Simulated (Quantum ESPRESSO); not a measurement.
# SrFeO3: magnetism against volume

Wanted: the trend of the moments of SrFeO3 with volume.

Calculated with Quantum ESPRESSO 7.5; PBE with U = 4.5 eV on Fe d (ortho-atomic projectors); plane waves with GBRV 1.5 PBE potentials, no spin-orbit coupling.

Most raw output is cut from this account.

**1. Set-up**

Symmetry: Pm-3m, No. 221, cubic system. Conventional cell: a = 3.829 Å, b = 3.829 Å, c = 3.829 Å, α = 90.00°, β = 90.00°, γ = 90.00°. Sr has 12 O at 2.71 Å nearest. Nearest to Fe lie 6 O at 1.91 Å. O has 2 Fe at 1.91 Å and 4 Sr at 2.71 Å nearest. Farther neighbours and most contacts between anions are not listed.

The cell comes from Materials Project 2023-11-01, a database of computed structures, and need not be the stable phase.

**2. Volume 0.92, ferro +**

All lengths scale alike; the factor is that of the volume. Atoms keep their fractional places. Seeded atoms are those given a starting moment.

File pw.in:

```
&CONTROL
  calculation = 'scf'
  prefix = 'pwscf'
  outdir = './tmp'
  pseudo_dir = './pseudo'
  disk_io = 'nowf'
  tprnfor = .true.
  tstress = .true.
/
&SYSTEM
  ibrav = 0
  nat = 5
  ntyp = 3
  ecutwfc = 40
  ecutrho = 280
  nbnd = 33
  occupations = 'smearing'
  smearing = 'fd'
  degauss = 0.00367493
  nspin = 2
  starting_magnetization(1) = 0
  starting_magnetization(2) = 0.25
  starting_magnetization(3) = 0
/
&ELECTRONS
  conv_thr = 1d-08
  electron_maxstep = 150
  mixing_beta = 0.3
/
ATOMIC_SPECIES
Sr     87.6200 sr_pbe_v1.uspp.F.UPF
Fe     55.8450 fe_pbe_v1.5.uspp.F.UPF
O      15.9990 o_pbe_v1.2.uspp.F.UPF
CELL_PARAMETERS angstrom
   3.7238615130    0.0000000000    0.0000000000
   0.0000000000    3.7238615130    0.0000000000
   0.0000000000    0.0000000000    3.7238615130
ATOMIC_POSITIONS crystal
Sr      0.0000000000    0.0000000000    0.0000000000
Fe      0.5000000000    0.5000000000    0.5000000000
O       0.0000000000    0.5000000000    0.5000000000
O       0.5000000000    0.0000000000    0.5000000000
O       0.5000000000    0.5000000000    0.0000000000
K_POINTS automatic
6 6 6 0 0 0
HUBBARD {ortho-atomic}
U Fe-3d 4.5000
```

Command:

```
$ OMP_NUM_THREADS=1 mpirun -n 2 pw.x -nk 2 -in pw.in > pw.out
```

Wall time 21 s (2 MPI ranks of Intel Xeon Platinum 8375C at 2.90GHz (Ice Lake), shared host); peak memory 0.31 GiB; 42 s of CPU time.

Spin moment in the atom's sphere by atom:

```csv
atom,spin moment in the atom's sphere (μB)
Sr1,0.01
Fe2,3.38
O3,0.08
O4,0.08
O5,0.08
```

Read from the output:

| Quantity | Value |
| --- | --- |
| smearing term TS | 0.006592 eV |
| pressure | 27.47 GPa |
| magnetization | 4.017 μB |
| absolute magnetization | 4.2 μB |
| final state | ferromagnetic |

**3. Volume 0.92, antiferro q=(0,1/2,1/2) +-**

The wavevector q is in fractions of the reciprocal vectors of the crystal's primitive cell, as the cells of these inputs are built from it; moments change sign between cells as cos(2π q·R).

File pw.in:

```
&CONTROL
  calculation = 'scf'
  prefix = 'pwscf'
  outdir = './tmp'
  pseudo_dir = './pseudo'
  disk_io = 'nowf'
  tprnfor = .true.
  tstress = .true.
/
&SYSTEM
  ibrav = 0
  nat = 10
  ntyp = 4
  ecutwfc = 40
  ecutrho = 280
  nbnd = 58
  occupations = 'smearing'
  smearing = 'fd'
  degauss = 0.00367493
  nspin = 2
  starting_magnetization(1) = 0
  starting_magnetization(2) = 0.25
  starting_magnetization(3) = -0.25
  starting_magnetization(4) = 0
/
&ELECTRONS
  conv_thr = 2d-08
  electron_maxstep = 150
  mixing_beta = 0.3
/
ATOMIC_SPECIES
Sr     87.6200 sr_pbe_v1.uspp.F.UPF
Fe1    55.8450 fe_pbe_v1.5.uspp.F.UPF
Fe2    55.8450 fe_pbe_v1.5.uspp.F.UPF
O      15.9990 o_pbe_v1.2.uspp.F.UPF
CELL_PARAMETERS angstrom
   3.7238615130    0.0000000000    0.0000000000
   0.0000000000    7.4477230261    0.0000000000
   0.0000000000    3.7238615130    3.7238615130
ATOMIC_POSITIONS crystal
Sr      0.0000000000    0.0000000000    0.0000000000
Sr      0.0000000000    0.5000000000    0.0000000000
Fe1     0.5000000000    0.0000000000    0.5000000000
Fe2     0.5000000000    0.5000000000    0.5000000000
O       0.0000000000    0.0000000000    0.5000000000
O       0.0000000000    0.5000000000    0.5000000000
O       0.5000000000    0.7500000000    0.5000000000
O       0.5000000000    0.2500000000    0.5000000000
O       0.5000000000    0.2500000000    0.0000000000
O       0.5000000000    0.7500000000    0.0000000000
K_POINTS automatic
6 3 6 0 0 0
HUBBARD {ortho-atomic}
U Fe1-3d 4.5000
U Fe2-3d 4.5000
```

It took 2.2 min on 2 MPI ranks; peak memory 0.53 GiB.

Spin moment in the atom's sphere by atom:

```csv
atom,spin moment in the atom's sphere (μB)
Sr1,0.00
Sr2,0.00
Fe3,3.26
Fe4,-3.26
O5,0.06
O6,-0.06
O7,0.00
O8,0.00
O9,0.00
O10,0.00
```

This step gave:

```yaml
smearing_term_ts: 0.01517 eV
pressure: 27.12 GPa
magnetization: 0 μB
absolute_magnetization: 7.646 μB
final_state: antiferromagnetic
```

**4. Volume 0.92, no spin polarisation**

File pw.in:

```
&CONTROL
  calculation = 'scf'
  prefix = 'pwscf'
  outdir = './tmp'
  pseudo_dir = './pseudo'
  disk_io = 'nowf'
  tprnfor = .true.
  tstress = .true.
/
&SYSTEM
  ibrav = 0
  nat = 5
  ntyp = 3
  ecutwfc = 40
  ecutrho = 280
  nbnd = 31
  occupations = 'smearing'
  smearing = 'fd'
  degauss = 0.00367493
/
&ELECTRONS
  conv_thr = 1d-08
  electron_maxstep = 150
  mixing_beta = 0.3
/
ATOMIC_SPECIES
Sr     87.6200 sr_pbe_v1.uspp.F.UPF
Fe     55.8450 fe_pbe_v1.5.uspp.F.UPF
O      15.9990 o_pbe_v1.2.uspp.F.UPF
CELL_PARAMETERS angstrom
   3.7238615130    0.0000000000    0.0000000000
   0.0000000000    3.7238615130    0.0000000000
   0.0000000000    0.0000000000    3.7238615130
ATOMIC_POSITIONS crystal
Sr      0.0000000000    0.0000000000    0.0000000000
Fe      0.5000000000    0.5000000000    0.5000000000
O       0.0000000000    0.5000000000    0.5000000000
O       0.5000000000    0.0000000000    0.5000000000
O       0.5000000000    0.5000000000    0.0000000000
K_POINTS automatic
6 6 6 0 0 0
HUBBARD {ortho-atomic}
U Fe-3d 4.5000
```

The job ended after 12 s (2 MPI ranks; peak memory 0.21 GiB; 24 s of CPU time).

Numbers from this step:

| Property | Result |
| --- | --- |
| smearing term TS | 0.06760 eV |
| pressure | 13.35 GPa |
| final state | non-magnetic (no spin polarisation) |

**5. Volume 1.08, ferro +**

pw.in: that of step 4 with these lines changed.

```diff
@@ -15,3 +15,3 @@
   ecutrho = 280
-  nbnd = 31
+  nbnd = 33
   occupations = 'smearing'
@@ -19,2 +19,6 @@
   degauss = 0.00367493
+  nspin = 2
+  starting_magnetization(1) = 0
+  starting_magnetization(2) = 0.25
+  starting_magnetization(3) = 0
 /
@@ -30,5 +34,5 @@
 CELL_PARAMETERS angstrom
-   3.7238615130    0.0000000000    0.0000000000
-   0.0000000000    3.7238615130    0.0000000000
-   0.0000000000    0.0000000000    3.7238615130
+   3.9283076945    0.0000000000    0.0000000000
+   0.0000000000    3.9283076945    0.0000000000
+   0.0000000000    0.0000000000    3.9283076945
 ATOMIC_POSITIONS crystal
```

Wall time 23 s (2 MPI ranks); peak memory 0.34 GiB; 46 s of CPU time.

Read from the output:

* smearing term TS: 0.01040 eV
* pressure: -2.046 GPa
* magnetization: 4.16 μB
* absolute magnetization: 4.415 μB
* final state: ferromagnetic
* largest moment: 3.623 μB

**6. What a mistake does**

One input was spoiled on purpose, to see how the program answers.

pw.in: that of step 5 with these lines changed.

```diff
@@ -18,3 +18,2 @@
   smearing = 'fd'
-  degauss = 0.00367493
   nspin = 2
@@ -26,3 +25,3 @@
   conv_thr = 1d-08
-  electron_maxstep = 150
+  electron_maxstep = 60
   mixing_beta = 0.3
@@ -34,5 +33,5 @@
 CELL_PARAMETERS angstrom
-   3.9283076945    0.0000000000    0.0000000000
-   0.0000000000    3.9283076945    0.0000000000
-   0.0000000000    0.0000000000    3.9283076945
+   3.8288137933    0.0000000000    0.0000000000
+   0.0000000000    3.8288137933    0.0000000000
+   0.0000000000    0.0000000000    3.8288137933
 ATOMIC_POSITIONS crystal
```

It took 0.6 s on 2 MPI ranks; peak memory 0.05 GiB.

The program refused the input before any cycle.

The program's message: “set_occupations (1): smearing requires a value for gaussian broadening (degauss)”

The fault put into the input: smearing without a width.

**7. The series**

The runs not shown differ from these in the moved quantity alone.

States, by row:

```csv
volume,ferro +,"antiferro q=(0,1/2,1/2) +-",no spin polarisation
0.92,ferromagnetic,antiferromagnetic,non-magnetic
0.96,ferromagnetic,antiferromagnetic,non-magnetic
1,ferromagnetic,antiferromagnetic,non-magnetic
1.04,ferromagnetic,antiferromagnetic,non-magnetic
1.08,ferromagnetic,antiferromagnetic,non-magnetic
```

The largest site moment by volume:

```csv
volume (factor),ferro + (μB),"antiferro q=(0,1/2,1/2) +- (μB)"
0.9200,3.38,3.26
0.9600,3.45,3.34
1.0000,3.51,3.42
1.0400,3.56,3.51
1.0800,3.62,3.59
```

The energy less that of the parallel start by volume; values in meV a seeded atom:

```csv
volume (factor),"antiferro q=(0,1/2,1/2) +-",no spin polarisation
0.9200,196,2273
0.9600,200,2461
1.0000,198,2626
1.0400,189,2772
1.0800,174,2902
```

Table of energy over the lowest by volume; values in meV an atom:

```csv
volume (factor),ferro +,"antiferro q=(0,1/2,1/2) +-",no spin polarisation
0.9200,120,159,575
0.9600,57.0,96.9,549
1.0000,19.0,58.7,544
1.0400,1.47,39.3,556
1.0800,0,34.8,580
```

**8. Outcome**

| Property | Result |
| --- | --- |
| moment, parallel start | 3.38 to 3.62 μB |
| states met from these starts | antiferromagnetic and ferromagnetic |

In words: The moment of the parallel start goes from 3.38 μB at 0.92 to 3.62 μB at 1.08. The net moment of the cell goes from 4.02 to 4.16 μB. The radius of the spheres follows the nearest distance, so part of the change of the site moments is the spheres'. The largest moment of the start antiferro q=(0,1/2,1/2) +- lies between 3.26 and 3.59 μB. The start antiferro q=(0,1/2,1/2) +- lies over the parallel one at every finished point, by 174 to 200 meV a seeded atom.

[Logs and program files are shortened in this print: banners, set-up blocks, solver, clock and traceback lines can be left out without a mark of their own.]

[Logs are printed without paths, hosts, clocks, repeated set-up lines and the standing remarks that a program may print on its own settings, such as how far it seeks lower states.]

[Hosts, paths, dates, database ids (printed as entryN), source tags and the programs' standing remarks are cut or masked in the printed files.]

[Where a cell is said to come from a database of computed structures, the database is the Materials Project.]
